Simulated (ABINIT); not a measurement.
**How the form of the self-energy moves the gap of ZrSe2 (P-3m1)**

Wanted: the gap of ZrSe2 (P-3m1) under several approximations, with cost.

Calculated with ABINIT 10.8.3; PBE and many-body steps on it, plane waves.

**What was measured.**

- Gap 1.2 eV: fundamental indirect gap, quoted from earlier experiment; bulk crystal (quoted in “Stress-Tuned Optical Transitions in Layered 1T-MX2 (M= Hf, Zr, Sn; X= S, Se) Crystals”, 2022, arxiv:2210.12074).

### 1. Starting point

Symmetry: P-3m1, No. 164, trigonal system. Conventional cell: a = 3.766 Å, b = 3.766 Å, c = 6.150 Å, α = 90.00°, β = 90.00°, γ = 120.00°. Nearest to Zr lie 6 Se at 2.69 Å. Nearest to Se lie 3 Zr at 2.69 Å. Farther neighbours and most contacts between anions are not listed.

 The runs that relaxed it are not among those shown.

### 2. Empty states on the mesh, 3×3×2 mesh, 255 bands

This step: ABINIT 10.8.3; DFT, PBE, plane waves, norm-conserving pseudopotentials.

The sums over transitions need many empty states on a uniform mesh; this step solves for them.

File run.abi:

```
acell 3*1.0 Angstrom
rprim 
  3.765999999623 0.000000000087 0.000000000000
  -1.882999999887 3.261451670282 0.000000000000
  0.000000000000 0.000000000000 6.150000000000
ntypat 2
znucl 40 34
natom 3
typat 1 2 2
xred 
  -0.000000000000 -0.000000000000 0.000000000000
  0.666666666667 0.333333333333 0.741954167904
  0.333333333333 0.666666666667 0.258045832096
pp_dirpath "pseudos"
pseudos "Zr.upf, Se.upf"
ecut 39
ngkpt 3 3 2
nshiftk 1
shiftk 0 0 0
kptopt 1
chksymbreak 0
irdden 1
istwfk *1
nband 255
prtvol 0
optdriver 6
gwr_task "HDIAGO"
paral_kgb 0
occopt 1
indata_prefix "in"
outdata_prefix "out"
tmpdata_prefix "tmp"
```

Command:

```
$ OMP_NUM_THREADS=1 mpirun -n 8 abinit run.abi > log
```

What it wrote:

```text
.Version 10.8.3 of ABINIT. v10.8.2 released Aug 2026.

 Symmetries : space group P-3 m 1 (#164); Bravais hP (primitive hexag.)
[... echo of the input left out ...]
== DATASET  1 ==================================================================
-   mpi_nproc: 8, omp_nthreads: 1 (-1 if OMP is not activated)

--- !DatasetInfo
iteration_state: {dtset: 1, }
dimensions: {natom: 3, nkpt: 6, mband: 255, nsppol: 1, nspinor: 1, nspden: 1, mpw: 5958, }
cutoff_energies: {ecut:  39.0, pawecutdg:  -1.0, }
[...]
Indirect band gap semiconductor
 Fundamental gap:     0.472 (eV)
   VBM:     5.361 (eV) at k: [ 0.0000E+00,  0.0000E+00,  0.0000E+00]
   CBM:     5.833 (eV) at k: [ 3.3333E-01,  0.0000E+00,  5.0000E-01]
 Direct gap:         1.017 (eV) at k: [ 0.0000E+00,  0.0000E+00,  0.0000E+00]

== END DATASET(S) ==============================================================
================================================================================

 -outvars: echo values of variables after computation  --------
           etotal      0.0000000000E+00
            nband         255
             nkpt           6
          spgroup         164
 [... the other variables as echoed above ...]

 Calculation completed.
```

Run time: 1.9 min. Hardware: 8 MPI ranks of Arm Neoverse V2, shared host; peak memory 14 GiB.

This step gave:

| Item | Value |
| --- | --- |
| gap | 0.4718 eV |
| k of the valence top | 0, 0, 0 |
| k of the conduction bottom | 0.3333, 0, 0.5 |
| least direct gap | 1.017 eV |
| k points computed | 6 |
| lowest point of the top converged band, above the valence top | 105.7283 eV |

On this mesh the gap is 0.472 eV.

The density comes from a self-consistent run that is not shown.

### 3. Screening, 3×3×2 mesh, 247 bands, screening to 190.5 eV

The RPA dielectric matrix is built and inverted for each q.

This step: RPA screening on PBE, plane waves, norm-conserving pseudopotentials.

run.abi, as its differences from that of step 2:

```diff
@@ -21,10 +21,11 @@
 chksymbreak 0
-irdden 1
 istwfk *1
-nband 255
-prtvol 0
-optdriver 6
-gwr_task "HDIAGO"
-paral_kgb 0
 occopt 1
+irdwfk 1
+optdriver 3
+nband 247
+ecuteps 7
+inclvkb 2
+awtr 1
+symchi 1
 indata_prefix "in"
```

What it wrote:

```text
.Version 10.8.3 of ABINIT. v10.8.2 released Aug 2026.

 Symmetries : space group P-3 m 1 (#164); Bravais hP (primitive hexag.)
[... echo of the input left out ...]
== DATASET  1 ==================================================================
-   mpi_nproc: 8, omp_nthreads: 1 (-1 if OMP is not activated)

--- !DatasetInfo
iteration_state: {dtset: 1, }
dimensions: {natom: 3, nkpt: 6, mband: 247, nsppol: 1, nspinor: 1, nspden: 1, mpw: 5958, }
cutoff_energies: {ecut:  39.0, pawecutdg:  -1.0, }
electrons: {nelect:   4.40000000E+01, charge:   0.00000000E+00, occopt:   1.00000000E+00, tsmear:   1.00000000E-02, }

 SCREENING: Calculation of the susceptibility and dielectric matrices

 Based on a program developped by R.W. Godby, V. Olevano, G. Onida, and L. Reining.
 Incorporated in ABINIT by V. Olevano, G.-M. Rignanese, and M. Torrent.
.Using double precision arithmetic ; gwpc =  8

[... cell and pseudopotentials left out ...]
--------------------------------------------------------------------------------

 ==== K-mesh for the wavefunctions ====
 Number of points in the irreducible wedge :     6
[... list of points left out ...]
 Together with 12 symmetry operations and time-reversal symmetry
 yields    18 points in the full Brillouin Zone.

 ==== Q-mesh for the screening function ====
 Number of points in the irreducible wedge :     6
[... list of points left out ...]
 Together with 12 symmetry operations and time-reversal symmetry
 yields    18 points in the full Brillouin Zone.

 setmesh: FFT mesh size selected  =    25x   25x   48
          total number of points  =        30000

 vcoul_init : cutoff-mode = AUXILIARY_FUNCTION
 q-points for optical limit:   1
     1)      0.000010    0.000020    0.000030

- screening: taking advantage of time-reversal symmetry
- Maximum band index for partially occupied states nbvw = 22
- Remaining bands to be divided among processors   nbcw = 225
- Number of bands treated by each node ~28

 Number of electrons calculated from density =   44.0000; Expected =   44.0000
 average of density, n =  0.086316
 r_s =    1.4037
 omega_plasma =   28.3400 [eV]

 calculating chi0 at frequencies [eV] :
  1    0.000000E+00    0.000000E+00
  2    0.000000E+00    2.834004E+01

--------------------------------------------------------------------------------
  q-point number  1        q = ( 0.000000, 0.000000, 0.000000) [r.l.u.]
--------------------------------------------------------------------------------
[... chi0 elements left out ...]
 For q-point:  0.000010 0.000020 0.000030
  dielectric constant =  33.1663
  dielectric constant without local fields =  38.2745

  Average fulfillment of the sum rule on Im[epsilon] for q-point    1 :     80.18  [%]
[... wings left out ...]
  q-point number  2        q = ( 0.333333, 0.000000, 0.000000) [r.l.u.]
--------------------------------------------------------------------------------
[... chi0 elements left out ...]
  Average fulfillment of the sum rule on Im[epsilon] for q-point    2 :     84.30  [%]

 [... 4 further q-points ...]
```

It took 36 s on 8 MPI ranks; peak memory 2.1 GiB; 4.8 min of CPU time.

Numbers from this step:

- ε∞ with local fields, on this mesh, along the program's q direction: 33.17
- the same without local fields: 38.27
- plasma frequency: 28.34 eV
- plane waves in the screening matrix: 451

Local fields lower ε∞ by 13 %. On a Γ-centred mesh this coarse the value itself is usually too large, while a short band sum pulls it down.

### 4. G0W0, Godby-Needs plasmon pole

The self-energy is evaluated for the states that the input lists, and the levels follow from it, in one-shot runs by the linearised quasiparticle equation.

This step: G0W0 on PBE, plane waves, norm-conserving pseudopotentials.

run.abi, as its differences from that of step 3:

```diff
@@ -24,8 +24,17 @@
 irdwfk 1
-optdriver 3
+optdriver 4
 nband 247
+gwcalctyp 0
+ecutsigx 39
+symsigma 1
+nkptgw 2
+kptgw 
+  0.0000000000 0.0000000000 0.0000000000
+  0.3333333333 0.0000000000 0.5000000000
+bdgw 
+  20 24
+  21 24
 ecuteps 7
-inclvkb 2
-awtr 1
-symchi 1
+irdscr 1
+ppmodel 1
 indata_prefix "in"
```

What it wrote:

```text
.Version 10.8.3 of ABINIT. v10.8.2 released Aug 2026.

 Symmetries : space group P-3 m 1 (#164); Bravais hP (primitive hexag.)
[... echo of the input left out ...]
== DATASET  1 ==================================================================
-   mpi_nproc: 8, omp_nthreads: 1 (-1 if OMP is not activated)

--- !DatasetInfo
iteration_state: {dtset: 1, }
dimensions: {natom: 3, nkpt: 6, mband: 247, nsppol: 1, nspinor: 1, nspden: 1, mpw: 5958, }
cutoff_energies: {ecut:  39.0, pawecutdg:  -1.0, }
electrons: {nelect:   4.40000000E+01, charge:   0.00000000E+00, occopt:   1.00000000E+00, tsmear:   1.00000000E-02, }

 SIGMA: Calculation of the GW corrections

 Based on a program developped by R.W. Godby, V. Olevano, G. Onida, and L. Reining.
 Incorporated in ABINIT by V. Olevano, G.-M. Rignanese, and M. Torrent.
.Using double precision arithmetic ; gwpc =  8

[... cell and pseudopotentials left out ...]
--------------------------------------------------------------------------------

 ==== K-mesh for the wavefunctions ====
 Number of points in the irreducible wedge :     6
[... list of points left out ...]
 Together with 12 symmetry operations and time-reversal symmetry
 yields    18 points in the full Brillouin Zone.

 ==== Q-mesh for screening function ====
 Number of points in the irreducible wedge :     6
[... list of points left out ...]
 Together with 12 symmetry operations and time-reversal symmetry
 yields    18 points in the full Brillouin Zone.

 vcoul_init : cutoff-mode = AUXILIARY_FUNCTION
 q-points for optical limit:   1
     1)      0.000010    0.000020    0.000030
 setmesh: FFT mesh size selected  =    36x   36x   72
          total number of points  =        93312

 Number of electrons calculated from density =   44.0000; Expected =   44.0000
 average of density, n =  0.086316
 r_s =    1.4037
 omega_plasma =   28.3400 [eV]

 === KS Band Gaps ===
  >>>> For spin  1
   Minimum direct gap =   1.0175 [eV], located at k-point      :   0.0000  0.0000  0.0000
   Fundamental gap    =   0.4718 [eV], Top of valence bands at :   0.0000  0.0000  0.0000
                                       Bottom of conduction at :   0.3333  0.0000  0.5000
 SIGMA fundamental parameters:
 PLASMON POLE MODEL  1
 number of plane-waves for SigmaX                 5907
 number of plane-waves for SigmaC and W            451
 number of plane-waves for wavefunctions          5907
 number of bands                                   247
 number of independent spin polarizations            1
 number of spinorial components                      1
 number of k-points in IBZ                           6
 number of q-points in IBZ                           6
 number of symmetry operations                      12
 number of k-points in BZ                           18
 number of q-points in BZ                           18
 number of frequencies for dSigma/dE                 9
 frequency step for dSigma/dE [eV]                0.25
 number of omega for Sigma on real axis              0
 max omega for Sigma on real axis  [eV]           0.00
 zcut for avoiding poles [eV]                     0.10

 EPSILON^-1 parameters (SCR file):
 dimension of the eps^-1 matrix on file            451
 dimension of the eps^-1 matrix used               451
 number of plane-waves for wavefunctions          5907
 number of bands                                   247
 number of q-points in IBZ                           6
 number of frequencies                               2
 number of real frequencies                          1
 number of imag frequencies                          1

 matrix elements of self-energy operator (all in [eV])

 Perturbative Calculation

--- !SelfEnergy_ee
iteration_state: {dtset: 1, }
kpoint     : [   0.000,    0.000,    0.000, ]
spin       : 1
KS_gap     :    1.017
QP_gap     :    2.523
Delta_QP_KS:    1.506
data: !SigmaeeData |
     Band     E0 <VxcDFT>   SigX SigC(E0)      Z dSigC/dE  Sig(E)    E-E0       E
       20   5.323 -14.283 -17.553   1.855   0.788  -0.269 -15.398  -1.115   4.207
       21   5.323 -14.283 -17.553   1.855   0.788  -0.269 -15.398  -1.115   4.207
       22   5.361 -14.154 -17.165   1.672   0.787  -0.270 -15.209  -1.054   4.307
       23   6.379 -13.953  -8.204  -5.171   0.781  -0.281 -13.502   0.451   6.830
       24   6.379 -13.953  -8.204  -5.171   0.781  -0.281 -13.502   0.451   6.830

--- !SelfEnergy_ee
iteration_state: {dtset: 1, }
kpoint     : [   0.333,    0.000,    0.500, ]
spin       : 1
KS_gap     :    1.575
QP_gap     :    2.759
Delta_QP_KS:    1.184
data: !SigmaeeData |
     Band     E0 <VxcDFT>   SigX SigC(E0)      Z dSigC/dE  Sig(E)    E-E0       E
       21   4.146 -13.339 -16.552   1.945   0.784  -0.276 -14.333  -0.994   3.152
       22   4.258 -13.675 -16.777   1.856   0.784  -0.275 -14.652  -0.978   3.280
       23   5.833 -13.008  -8.243  -4.502   0.788  -0.269 -12.801   0.206   6.040
       24   7.752 -14.875  -8.837  -5.522   0.766  -0.305 -14.480   0.395   8.147

== END DATASET(S) ==============================================================
================================================================================

 -outvars: echo values of variables after computation  --------
           etotal      0.0000000000E+00
            nband         247
             nkpt           6
          spgroup         164
 [... the other variables as echoed above ...]

 Calculation completed.
```

Elapsed: 21 s, on 8 MPI ranks; peak memory 2.1 GiB.

Numbers from this step:

- G0W0 gap on the points computed: 1.733 eV
- starting gap on the mesh: 0.4718 eV
- k of the valence top: 0, 0, 0
- k of the conduction bottom: 0.3333, 0, 0.5
- Z at the valence top: 0.787
- Z at the conduction bottom: 0.788
- least direct G0W0 gap on the computed points: 2.523 eV

The gap on the mesh goes from 0.47 eV to 1.73 eV, a correction of +1.26 eV.

### 5. G0W0, Hybertsen-Louie plasmon pole

run.abi, as its differences from that of step 4:

```diff
@@ -38,3 +38,3 @@
 irdscr 1
-ppmodel 1
+ppmodel 2
 indata_prefix "in"
```

What it wrote:

```text
.Version 10.8.3 of ABINIT. v10.8.2 released Aug 2026.

 Symmetries : space group P-3 m 1 (#164); Bravais hP (primitive hexag.)
[... echo of the input left out ...]
== DATASET  1 ==================================================================
-   mpi_nproc: 8, omp_nthreads: 1 (-1 if OMP is not activated)

--- !DatasetInfo
iteration_state: {dtset: 1, }
dimensions: {natom: 3, nkpt: 6, mband: 247, nsppol: 1, nspinor: 1, nspden: 1, mpw: 5958, }
cutoff_energies: {ecut:  39.0, pawecutdg:  -1.0, }
electrons: {nelect:   4.40000000E+01, charge:   0.00000000E+00, occopt:   1.00000000E+00, tsmear:   1.00000000E-02, }

 SIGMA: Calculation of the GW corrections

 Based on a program developped by R.W. Godby, V. Olevano, G. Onida, and L. Reining.
 Incorporated in ABINIT by V. Olevano, G.-M. Rignanese, and M. Torrent.
.Using double precision arithmetic ; gwpc =  8

[... cell and pseudopotentials left out ...]
--------------------------------------------------------------------------------

 ==== K-mesh for the wavefunctions ====
 Number of points in the irreducible wedge :     6
[... list of points left out ...]
 Together with 12 symmetry operations and time-reversal symmetry
 yields    18 points in the full Brillouin Zone.

 ==== Q-mesh for screening function ====
 Number of points in the irreducible wedge :     6
[... list of points left out ...]
 Together with 12 symmetry operations and time-reversal symmetry
 yields    18 points in the full Brillouin Zone.

 vcoul_init : cutoff-mode = AUXILIARY_FUNCTION
 q-points for optical limit:   1
     1)      0.000010    0.000020    0.000030
 setmesh: FFT mesh size selected  =    36x   36x   72
          total number of points  =        93312

 Number of electrons calculated from density =   44.0000; Expected =   44.0000
[...]
number of omega for Sigma on real axis              0
 max omega for Sigma on real axis  [eV]           0.00
 zcut for avoiding poles [eV]                     0.10

 EPSILON^-1 parameters (SCR file):
 dimension of the eps^-1 matrix on file            451
 dimension of the eps^-1 matrix used               451
 number of plane-waves for wavefunctions          5907
 number of bands                                   247
 number of q-points in IBZ                           6
 number of frequencies                               2
 number of real frequencies                          1
 number of imag frequencies                          1

 matrix elements of self-energy operator (all in [eV])

 Perturbative Calculation

--- !SelfEnergy_ee
iteration_state: {dtset: 1, }
kpoint     : [   0.000,    0.000,    0.000, ]
spin       : 1
KS_gap     :    1.017
QP_gap     :    2.747
Delta_QP_KS:    1.730
data: !SigmaeeData |
     Band     E0 <VxcDFT>   SigX SigC(E0)      Z dSigC/dE  Sig(E)    E-E0       E
       20   5.323 -14.283 -17.553   1.461   0.846  -0.182 -15.813  -1.530   3.792
       21   5.323 -14.283 -17.553   1.461   0.846  -0.182 -15.813  -1.530   3.792
       22   5.361 -14.154 -17.165   1.260   0.846  -0.182 -15.636  -1.481   3.880
[...]
--- !SelfEnergy_ee
iteration_state: {dtset: 1, }
kpoint     : [   0.333,    0.000,    0.500, ]
spin       : 1
KS_gap     :    1.575
QP_gap     :    2.910
Delta_QP_KS:    1.334
data: !SigmaeeData |
     Band     E0 <VxcDFT>   SigX SigC(E0)      Z dSigC/dE  Sig(E)    E-E0       E
[...]
23   5.833 -13.008  -8.243  -4.846   0.844  -0.184 -13.076  -0.068   5.765
       24   7.752 -14.875  -8.837  -5.727   0.837  -0.194 -14.615   0.260   8.012

== END DATASET(S) ==============================================================
================================================================================

 -outvars: echo values of variables after computation  --------
           etotal      0.0000000000E+00
            nband         247
             nkpt           6
          spgroup         164
 [... the other variables as echoed above ...]

 Calculation completed.
```

The job ended after 21 s (8 MPI ranks; peak memory 2 GiB).

This step gave:

```yaml
g0w0_gap_on_the_points_computed: 1.885 eV
starting_gap_on_the_mesh: 0.4718 eV
k_of_the_valence_top: 0, 0, 0
k_of_the_conduction_bottom: 0.3333, 0, 0.5
z_at_the_valence_top: 0.846
z_at_the_conduction_bottom: 0.844
least_direct_g0w0_gap_on_the_computed_points: 2.747 eV
```

Against G0W0 in ABINIT (3×3×2 mesh, 247 bands, screening to 190.5 eV, Godby-Needs plasmon pole), the gap moves by +0.152 eV.

### 6. G0W0, von der Linden-Horsch plasmon pole

run.abi, as its differences from that of step 5:

```diff
@@ -38,3 +38,3 @@
 irdscr 1
-ppmodel 2
+ppmodel 3
 indata_prefix "in"
```

What it wrote:

```text
.Version 10.8.3 of ABINIT. v10.8.2 released Aug 2026.

 Symmetries : space group P-3 m 1 (#164); Bravais hP (primitive hexag.)
[... echo of the input left out ...]
== DATASET  1 ==================================================================
-   mpi_nproc: 8, omp_nthreads: 1 (-1 if OMP is not activated)

--- !DatasetInfo
iteration_state: {dtset: 1, }
dimensions: {natom: 3, nkpt: 6, mband: 247, nsppol: 1, nspinor: 1, nspden: 1, mpw: 5958, }
cutoff_energies: {ecut:  39.0, pawecutdg:  -1.0, }
[...]
Band     E0 <VxcDFT>   SigX SigC(E0)      Z dSigC/dE  Sig(E)    E-E0       E
[...]
23   5.833 -13.008  -8.243  -5.049   0.847  -0.180 -13.249  -0.241   5.592
       24   7.752 -14.875  -8.837  -5.947   0.836  -0.196 -14.799   0.076   7.828

== END DATASET(S) ==============================================================
================================================================================

 -outvars: echo values of variables after computation  --------
           etotal      0.0000000000E+00
            nband         247
             nkpt           6
          spgroup         164
 [... the other variables as echoed above ...]

 Calculation completed.
```

Wall time 10 s (8 MPI ranks); peak memory 1.8 GiB; 80 s of CPU time.

Numbers from this step:

```
G0W0 gap on the points computed              : 1.804 eV
starting gap on the mesh                     : 0.4718 eV
k of the valence top                         : 0, 0, 0
k of the conduction bottom                   : 0.3333, 0, 0.5
least direct G0W0 gap on the computed points : 2.648 eV
```

Against G0W0 in ABINIT (3×3×2 mesh, 247 bands, screening to 190.5 eV, Godby-Needs plasmon pole), the gap moves by +0.071 eV.

(Part 1 of 2 ends here.)

[Paths, hosts, dates, memory and timing lines, banners, echoed tables and standing remarks are left out of the program output.]

[Logs are printed without paths, hosts, clocks, repeated set-up lines and the standing remarks that a program may print on its own settings, such as how far it seeks lower states.]

[Runs of the session that timed out or met a known fault of the program may be left out.]

[Hosts, paths, dates, database ids (printed as entryN), source tags and the programs' standing remarks are cut or masked in the printed files.]

[G0W0 gaps are taken among the corrected bands and points alone; a level outside them can change the order at an edge.]

[Where the unnamed code stands beside ABINIT at settings called matched, ABINIT's density can come from a denser mesh and the files from another edition; pairs whose starting gaps differed by over 0.03 eV were left out, so agreement reads better than it is.]
